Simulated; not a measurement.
# H_i (antibonding, by C) in C (Fd-3m), charge +1

Wanted: the geometry of H_i (antibonding, by C) at charge +1 in C (Fd-3m), and the states that it brings. We take a cell of 128 host atoms with 1 H put in.

Program: an electronic-structure code. Level of theory: plane-wave PAW DFT, PBEsol; relaxation and single points of a defect supercell at fixed charge in a uniform background. Results are calculated unless marked as measured.

## Step 1: Starting point

The cell holds 129 atoms: 128 C and 1 H. Cell: a = 9.750 Å, b = 9.750 Å, c = 9.750 Å, α = 60.0°, β = 60.0°, γ = 60.0°. It derives from C (space group Fd-3m). Nearest the centre at fractional (0.634, 0.455, 0.455): H129 at 0.00 Å, C85 at 1.07 Å, C84 at 1.52 Å, C78 at 1.52 Å, C86 at 1.52 Å, C109 at 1.68 Å, C115 at 1.68 Å, C117 at 1.68 Å. The cell carries charge +1.

Screening for the image-charge correction: ε∞ = 5.87, ε0 = 5.87, from a response run on this crystal (DFPT, PBEsol) at that run's own cell.

The relaxed host is scaled by −3.0 % along all axes; the dielectric constants are those of the unstrained host.

The cell's shortest repeat is 9.8 Å.

## Step 2: Relaxing the atoms, PBEsol

Random displacements of about 0.05 Å break the site symmetry at the start, so that the relaxation can reach a distorted minimum if there is one. Forces are taken at one point at (¼, ¼, ¼). The cell holds 1 electron fewer than the neutral one, with a uniform background that keeps it neutral on the whole.

The input, qp1.relax/input.yaml:

```yaml
crystal:
  lattice:
    - [0.0, 6.89429801, 6.89429801]
    - [6.89429801, 0.0, 6.89429801]
    - [6.89429801, 6.89429801, 0.0]
  atoms:
    - { symbol: C, position: [0.0, 0.0, 0.0] }
    - { symbol: C, position: [0.0625, 0.0625, 0.0625] }
[... 8 atom lines left out ...]
    - { symbol: C, position: [0.0, 0.25, 0.25] }
    - { symbol: C, position: [0.0625, 0.3125, 0.3125] }
    - { symbol: C, position: [0.0, 0.25, 0.5] }
[... 5 atom lines left out ...]
    - { symbol: C, position: [0.0, 0.5, 0.25] }
[... 26 atom lines left out ...]
    - { symbol: C, position: [0.3125, 0.3125, 0.5625] }
[... 1 atom line left out ...]
    - { symbol: C, position: [0.3125, 0.3125, 0.8125] }
[... 3 atom lines left out ...]
    - { symbol: C, position: [0.3125, 0.5625, 0.3125] }
    - { symbol: C, position: [0.25, 0.5, 0.5] }
    - { symbol: C, position: [0.3125, 0.5625, 0.5625] }
    - { symbol: C, position: [0.25, 0.5, 0.75] }
    - { symbol: C, position: [0.3125, 0.5625, 0.8125] }
[... 3 atom lines left out ...]
    - { symbol: C, position: [0.3125, 0.8125, 0.3125] }
    - { symbol: C, position: [0.25, 0.75, 0.5] }
    - { symbol: C, position: [0.3125, 0.8125, 0.5625] }
[... 7 atom lines left out ...]
    - { symbol: C, position: [0.5625, 0.0625, 0.5625] }
[... 1 atom line left out ...]
    - { symbol: C, position: [0.5625, 0.0625, 0.8125] }
[... 3 atom lines left out ...]
    - { symbol: C, position: [0.5625, 0.3125, 0.3125] }
    - { symbol: C, position: [0.5, 0.25, 0.5] }
    - { symbol: C, position: [0.5625, 0.3125, 0.5625] }
    - { symbol: C, position: [0.5, 0.25, 0.75] }
    - { symbol: C, position: [0.5625, 0.3125, 0.8125] }
[... 1 atom line left out ...]
    - { symbol: C, position: [0.5625, 0.5625, 0.0625] }
    - { symbol: C, position: [0.5, 0.5, 0.25] }
    - { symbol: C, position: [0.5625, 0.5625, 0.3125] }
    - { symbol: C, position: [0.5, 0.5, 0.5] }
    - { symbol: C, position: [0.5625, 0.5625, 0.5625] }
    - { symbol: C, position: [0.5, 0.5, 0.75] }
    - { symbol: C, position: [0.5625, 0.5625, 0.8125] }
[... 1 atom line left out ...]
    - { symbol: C, position: [0.5625, 0.8125, 0.0625] }
    - { symbol: C, position: [0.5, 0.75, 0.25] }
    - { symbol: C, position: [0.5625, 0.8125, 0.3125] }
    - { symbol: C, position: [0.5, 0.75, 0.5] }
[... 8 atom lines left out ...]
    - { symbol: C, position: [0.8125, 0.0625, 0.5625] }
[... 4 atom lines left out ...]
    - { symbol: C, position: [0.75, 0.25, 0.25] }
    - { symbol: C, position: [0.8125, 0.3125, 0.3125] }
    - { symbol: C, position: [0.75, 0.25, 0.5] }
    - { symbol: C, position: [0.8125, 0.3125, 0.5625] }
    - { symbol: C, position: [0.75, 0.25, 0.75] }
[... 2 atom lines left out ...]
    - { symbol: C, position: [0.8125, 0.5625, 0.0625] }
    - { symbol: C, position: [0.75, 0.5, 0.25] }
    - { symbol: C, position: [0.8125, 0.5625, 0.3125] }
    - { symbol: C, position: [0.75, 0.5, 0.5] }
    - { symbol: C, position: [0.8125, 0.5625, 0.5625] }
[... 4 atom lines left out ...]
    - { symbol: C, position: [0.75, 0.75, 0.25] }
[... 5 atom lines left out ...]
    - { symbol: H, position: [0.633796, 0.455401, 0.455401] }
  host:
    repeats: [4, 4, 4]
    atoms:
      - { symbol: C, position: [0.0, 0.0, 0.0] }
      - { symbol: C, position: [0.25, 0.25, 0.25] }
total_charge: 1
basis:
  ecutwfc: 420
  xc_grid: 2
hamiltonian:
  xc: pbesol
  pseudopotentials: { kind: paw, paw: { folder: soft_1 }, xc_functional: pbe }
kpoints:
  mp_grid: { grid: [1, 1, 1], shift: [0.25, 0.25, 0.25] }
scf:
  occupations: { method: fixed }
  max_iter: 80
output:
  forces: true
  charged_corrections:
    epsilon: 5.87
    static_epsilon: 5.87
    defect_position: [0.633796, 0.455401, 0.455401]
relax:
  f_tol: 0.02
  max_steps: 80
  random_displacement: { amplitude: 0.05, seed: 3149 }
checkpoint:
  write: "../qp1.relax.run"
  compress: false
  write_wavefunctions: true
  write_every: 100000
```

Started as:

```sh
$ dft run input.yaml --threads 4 --pin off --max-ram 7536MiB --backend cpu --events-out ev --progress --plain --runs-dir out
```

Numbers of over 12 decimals in the logs are rounded to 6 here.

Output:

```text
[... repeated set-up lines and file paths are left out, and long positions are rounded to six places ...]
Engine: dft, aarch64-unknown-linux-gnu
Pseudopotentials: kind: paw
Pseudopotential: C, paw, valence charge 4, recommended cutoff 420 eV (normal), soft_1/C.paw
Pseudopotential: H, paw, valence charge 1, recommended cutoff 420 eV (normal), soft_1/H.paw
Functional definition: PBEsol
  exchange = pbesol_x
  correlation = pbesol_c
Crystal: 129 atoms, lattice volume = 655.391 Å³
Basis set: ecut = 420 eV, 12675 PW (Γ), exchange–correlation on 144×144×144 points (8 copies of the dense FFT grid, shifted against one another)
Bands: 385, of which v1, the nominal top of the filled ones, is band 256 counted from 1 (255 counted from 0)
Symmetry: 1 space group operations
k-points: 1
Non-local potential: C, projectors of the file, l = 0: 2, l = 1: 2, l = 2: 1
Non-local potential: H, projectors of the file, l = 0: 2, l = 1: 1
PAW form: soft (Blöchl's): semilocal exchange-correlation on the pseudo side does not see the compensation charge
PAW frozen core: C, regenerated for the run's functional, and the local potential with it (the file was generated under x = pbe(κ = 0.804, μ = 0.219515), c = pbe(β = 0.066725))
PAW one-centre angular grid: C, 110 points (default); XC on 64 Gauss nodes
PAW one-centre angular grid: H, 110 points (default); XC on 64 Gauss nodes
Initial density: superposition of atomic densities (chi_scale 0.1, normalization cell, long waves kept (reshape's long-wave potential 0.04 eV rms))
Initial wavefunctions: pseudopotential atomic-orbital guess
Functional: x = pbesol(κ = 0.804, μ = 0.123457), c = pbesol(β = 0.046)
SCF iter   1: F=—  HF=-31627.421891 eV  |F-HF|=—  |Δ(HF+E_count)|=         —  Δρ=1.65e-1  dr2=1.24e2  ethr=3.10e-3  ⟨swp⟩=4.0  Hψ=1305  notcnv=0  defer=123
preconditioner: auto → Resta (q_TF=auto, 2.618 Å⁻¹)  ε∞=4.2  [insulator: Δε(μ)=3.671 eV  Ē_g=18.398 eV  n_scr=180 (ndim 8)  ℏωp=32.8 eV  f_vac=0.000  ε∞_Penn≈4.2]
SCF iter   2: F=—  HF=-31592.093608 eV  |F-HF|=—  |Δ(HF+E_count)|=    3.53e1  Δρ=8.87e-2  dr2=3.68e1  ethr=3.10e-3  ⟨swp⟩=3.0  Hψ=658  notcnv=0  defer=122
SCF iter   3: F=—  HF=-31577.201247 eV  |F-HF|=—  |Δ(HF+E_count)|=    1.49e1  Δρ=7.16e-3  dr2=1.43e-1  ethr=3.10e-3  ⟨swp⟩=3.0  Hψ=529  notcnv=0  defer=126
SCF iter   4: F=—  HF=-31577.311081 eV  |F-HF|=—  |Δ(HF+E_count)|=   1.10e-1  Δρ=1.91e-3  dr2=1.58e-2  ethr=2.79e-5  ⟨swp⟩=3.0  Hψ=593  notcnv=0  defer=127
SCF iter   5: F=—  HF=-31577.313826 eV  |F-HF|=—  |Δ(HF+E_count)|=   2.75e-3  Δρ=2.66e-4  dr2=2.42e-4  ethr=3.09e-6  ⟨swp⟩=2.0  Hψ=522  notcnv=0  defer=127
SCF iter   6: F=—  HF=-31577.315043 eV  |F-HF|=—  |Δ(HF+E_count)|=   1.22e-3  Δρ=5.89e-5  dr2=1.26e-5  ethr=4.73e-8  ⟨swp⟩=2.0  Hψ=520  notcnv=0  defer=122
SCF iter   7: F=-31577.315047 eV  HF=-31577.315048 eV  |F-HF|=5.31e-7  |Δ(HF+E_count)|=   4.38e-6  Δρ=1.44e-5  dr2=1.00e-6  ethr=1.95e-9  ⟨swp⟩=4.0  Hψ=908  notcnv=0
SCF 1 converged in 7 iterations: F = -31577.315047 eV  dr2 = 1.00e-6
  greatest PAW one-centre occupation: 0.675 electrons in one spin orbital (limit 2), on the C atom at site 85 (counted from 0), in its partial waves of l = 0
relax step   1: F+E_penalty+E_count = -31577.31504716 eV  Δ(F+E_penalty+E_count) = +0.000e0 eV  max|allowed force component| = 4.685e0 eV/Å  Δτ_max = 0.0000 Å  (7 SCF iters, dr2 threshold 1.00e-5 eV, accepted)
[... the SCF cycles and remarks between the steps are left out from here to the last step ...]
relax step   2: F+E_penalty+E_count = -31584.68046372 eV  Δ(F+E_penalty+E_count) = -7.365e0 eV  max|allowed force component| = 2.209e0 eV/Å  Δτ_max = 0.0534 Å  (5 SCF iters, dr2 threshold 1.00e-4 eV, accepted)
relax step   3: F+E_penalty+E_count = -31586.51511947 eV  Δ(F+E_penalty+E_count) = -1.835e0 eV  max|allowed force component| = 9.238e-1 eV/Å  Δτ_max = 0.2000 Å  (5 SCF iters, dr2 threshold 1.00e-4 eV, accepted)
relax step   4: F+E_penalty+E_count = -31586.69380987 eV  Δ(F+E_penalty+E_count) = -1.787e-1 eV  max|allowed force component| = 1.103e0 eV/Å  Δτ_max = 0.2000 Å  (4 SCF iters, dr2 threshold 1.00e-4 eV, accepted)
relax step   5: F+E_penalty+E_count = -31586.84303427 eV  Δ(F+E_penalty+E_count) = -1.492e-1 eV  max|allowed force component| = 1.048e0 eV/Å  Δτ_max = 0.1911 Å  (4 SCF iters, dr2 threshold 1.00e-4 eV, accepted)
relax step   6: F+E_penalty+E_count = -31586.90855578 eV  Δ(F+E_penalty+E_count) = -6.552e-2 eV  max|allowed force component| = 1.527e-1 eV/Å  Δτ_max = 0.0975 Å  (4 SCF iters, dr2 threshold 1.00e-4 eV, accepted)
relax step   7: F+E_penalty+E_count = -31586.91041718 eV  Δ(F+E_penalty+E_count) = -1.861e-3 eV  max|allowed force component| = 5.423e-2 eV/Å  Δτ_max = 0.0332 Å  (4 SCF iters, dr2 threshold 1.46e-6 eV, accepted)
relax step   8: F+E_penalty+E_count = -31586.90876403 eV  Δ(F+E_penalty+E_count) = +1.653e-3 eV  max|allowed force component| = 5.730e-2 eV/Å  Δτ_max = 0.0116 Å  (5 SCF iters, rejected (line search))
SCF iter   1: F=—  HF=-31586.910227 eV  |F-HF|=—  |Δ(HF+E_count)|=         —  Δρ=3.90e-4  dr2=5.94e-4  ethr=1.18e-6  ⟨swp⟩=5.0  Hψ=728  notcnv=0  defer=127
SCF iter   2: F=—  HF=-31586.910027 eV  |F-HF|=—  |Δ(HF+E_count)|=   1.99e-4  Δρ=1.99e-4  dr2=1.39e-4  ethr=1.16e-7  ⟨swp⟩=2.0  Hψ=394  notcnv=0  defer=127
SCF iter   3: F=—  HF=-31586.909944 eV  |F-HF|=—  |Δ(HF+E_count)|=   8.34e-5  Δρ=1.59e-5  dr2=1.26e-6  ethr=2.72e-8  ⟨swp⟩=2.0  Hψ=518  notcnv=0  defer=123
SCF iter   4: F=—  HF=-31586.911011 eV  |F-HF|=—  |Δ(HF+E_count)|=   1.07e-3  Δρ=3.95e-6  dr2=5.42e-8  ethr=1.95e-11  ⟨swp⟩=5.0  Hψ=1041  notcnv=0
SCF iter   5: F=-31586.911011 eV  HF=-31586.911011 eV  |F-HF|=1.02e-9  |Δ(HF+E_count)|=  6.18e-10  Δρ=7.54e-7  dr2=2.61e-9  ethr=1.06e-11  ⟨swp⟩=2.0  Hψ=907  notcnv=0
SCF 9 converged in 5 iterations: F = -31586.911011 eV  dr2 = 2.61e-9
relax step   9: F+E_penalty+E_count = -31586.91101077 eV  Δ(F+E_penalty+E_count) = -5.936e-4 eV  max|allowed force component| = 1.976e-2 eV/Å  Δτ_max = 0.0057 Å  (5 SCF iters, accepted)
NSCF: frozen V_eff on 1 k-points
the band table was solved once a step of the walk had ended and its energy, with any forces and stress, was formed, with the checks that follow a solve (1832 applications of the Hamiltonian). They found nothing against the state; [...]
SCF converged after 5 iterations
Free energy (F): -31586.911011 eV
Harris-Foulkes:  -31586.911011 eV  (|F-HF|=1.02e-9)
Internal energy: -31586.911011 eV  (E = F + TS)
E sigma→0 (E₀):  -31586.911011 eV
Fermi energy:    15.067076 eV
--- Per-component energies (eV) ---
  E_band       = 2871.275763
  E_kinetic    = 11954.677617
  E_local      = -6520.101432  (includes V_loc(G=0)·N_el)
  E_nonlocal   = 2991.794836
  E_hartree    = 1578.029825
  E_xc         = -6180.821980
  E_vxc        = -7663.785057  (∫ρ·V_xc dr)
  E_paw        = -12338.541605  (= ΣΔE_a)
  E_vpaw       = -1047.371594  (= ΣTr[D̂ρ^β])
  E_aug_tail   = 0.001751  (compensation charges beyond the density's cutoff)
  E_ewald      = -23074.650885
  E_core_change = 2.700862  (= ΣΔE_core)
  E_smearing   = -0.000000  (= −TS)
  E_closure    = 0.000000  (closes the sum)
  E_deformation_potential = 23.942153  (in the stress; not in F)
  Σ components = -31586.911011   (vs F -31586.911011, Δ=0.00e0)
--- Forces (eV/Å), atoms counted from 1 ---
  atom   1  C     -0.00032068    -0.00083664     0.00232368
  atom   2  C      0.00082067    -0.00111231     0.00110873
  [... 75 atoms left out ...]
  atom  78  C      0.00238005     0.00204615    -0.00229309
  [... 5 atoms left out ...]
  atom  84  C      0.00953664     0.00790067     0.00251053
  atom  85  C      0.00807105     0.00659113     0.01448217
  atom  86  C     -0.01975882    -0.00181166     0.00706058
  [... 21 atoms left out ...]
  atom 108  C     -0.00309991    -0.00120453     0.00428919
  atom 109  C      0.00239108     0.00574151    -0.00135655
  atom 110  C     -0.00441677     0.00464441    -0.00265680
  [... 4 atoms left out ...]
  atom 115  C     -0.00199272    -0.00062173     0.00474594
  [... 1 atom left out ...]
  atom 117  C      0.00900528    -0.01113084    -0.00986688
  [... 11 atoms left out ...]
  atom 129  H      0.00849107    -0.00358170    -0.01222205
  max |Σ_I F_I| component: 1.96e-5 eV/Å
--- Charged-cell corrections in eV (Makov–Payne, q = +1.000 e, ε = 5.870) ---
  F (periodic)     = -31586.911011  (uncorrected; the corrections below are reported, never added to it)
  E_corr1          = +0.407840  (monopole, q²α_M/2εL)
  F Makov-Payne    = -31586.503171  (F + E_corr1; no measured alignment; for a localised charge, not one spread in a band: unchecked)
  no potential alignment in this run, which stands beside a crystal: run the host's input off dft write-host-input, and read the two finished runs by dft place-levels (neither reads a slab, a wire or a sheet, whose cell leaves a vacuum)
--- Band table (eV) ---
  k-point 0: bands = ["-7.7835", "-6.8956", "-6.3779", "-6.0436", [... 377 left out ...] "26.8211", "26.9188", "26.9452", "26.9468"]
--- Relaxed structure (9 steps of the walk, 8 accepted, 0 SCFs on fresh bases) ---
  F+E_penalty+E_count = -31586.91101077 eV   max|allowed force component| = 1.976e-2 eV/Å
  atoms:
    - { symbol: C, position: [-0.000479, -0.000227, 0.000268] }
    - { symbol: C, position: [0.062064, 0.062319, 0.062811] }
    [... 75 atoms left out ...]
    - { symbol: C, position: [0.561676, 0.310091, 0.563796] }
    [... 5 atoms left out ...]
    - { symbol: C, position: [0.561145, 0.562928, 0.307934] }
    - { symbol: C, position: [0.494130, 0.495938, 0.500724] }
    - { symbol: C, position: [0.561417, 0.566240, 0.568229] }
    [... 21 atoms left out ...]
    - { symbol: C, position: [0.812337, 0.311901, 0.312428] }
    - { symbol: C, position: [0.749467, 0.250118, 0.500060] }
    - { symbol: C, position: [0.812552, 0.311800, 0.563588] }
    [... 4 atoms left out ...]
    - { symbol: C, position: [0.750984, 0.499178, 0.248113] }
    [... 1 atom left out ...]
    - { symbol: C, position: [0.754527, 0.499137, 0.501147] }
    [... 11 atoms left out ...]
    - { symbol: H, position: [0.621626, 0.530496, 0.441713] }
```

The job ended after 1.9 min (4 threads of Arm Neoverse V1, shared host; peak memory 1.8 GiB).

Relaxation path:

```csv
step,energy less that of the first step (eV),largest force component (eV/Å)
1,0.0000,4.6847
2,-7.3654,2.2088
3,-9.2001,0.9238
4,-9.3788,1.1033
5,-9.5280,1.0478
6,-9.5935,0.1527
7,-9.5954,0.0542
8,-9.5937,0.0573
9,-9.5960,0.0198
```

Relaxation step 8 was tried and not accepted.

The atoms that moved most (Å, from the sites as typed, ahead of the random displacement, the mean shift of all atoms taken out):

```csv
atom,dx,dy,dz,length
H129,0.419,-0.176,0.435,0.629
C85,-0.027,-0.033,-0.067,0.080
C86,0.061,0.035,0.020,0.073
C84,-0.033,-0.038,-0.005,0.051
C117,-0.002,0.042,0.027,0.049
C83,-0.021,-0.013,-0.017,0.030
C87,0.003,0.016,-0.021,0.027
C78,-0.012,0.006,-0.021,0.025
```

The largest force component ends at 0.0198 eV/Å, within the tolerance of 0.02 eV/Å. The energy fell by 9.60 eV, counted from the randomly displaced start.

Neighbours of H129 at the end:

```csv
atom,distance (Å)
C86,1.220
C85,1.225
C117,1.512
C84,1.523
C116,1.746
C115,1.749
C78,2.093
C93,2.096
```

[end of part 1 of 2]

[Logs are printed without paths, hosts, clocks, repeated set-up lines and the standing remarks that a program may print on its own settings, such as how far it seeks lower states.]

[Hosts, paths, dates, database ids (printed as entryN), source tags and the programs' standing remarks are cut or masked in the printed files.]

[A defect's name tells the site on which it was built; relaxed atoms can leave that site.]

[For some hosts the program warned that the k-mesh of the response run may be too coarse for force constants and the static dielectric constant; such warnings are not shown here.]
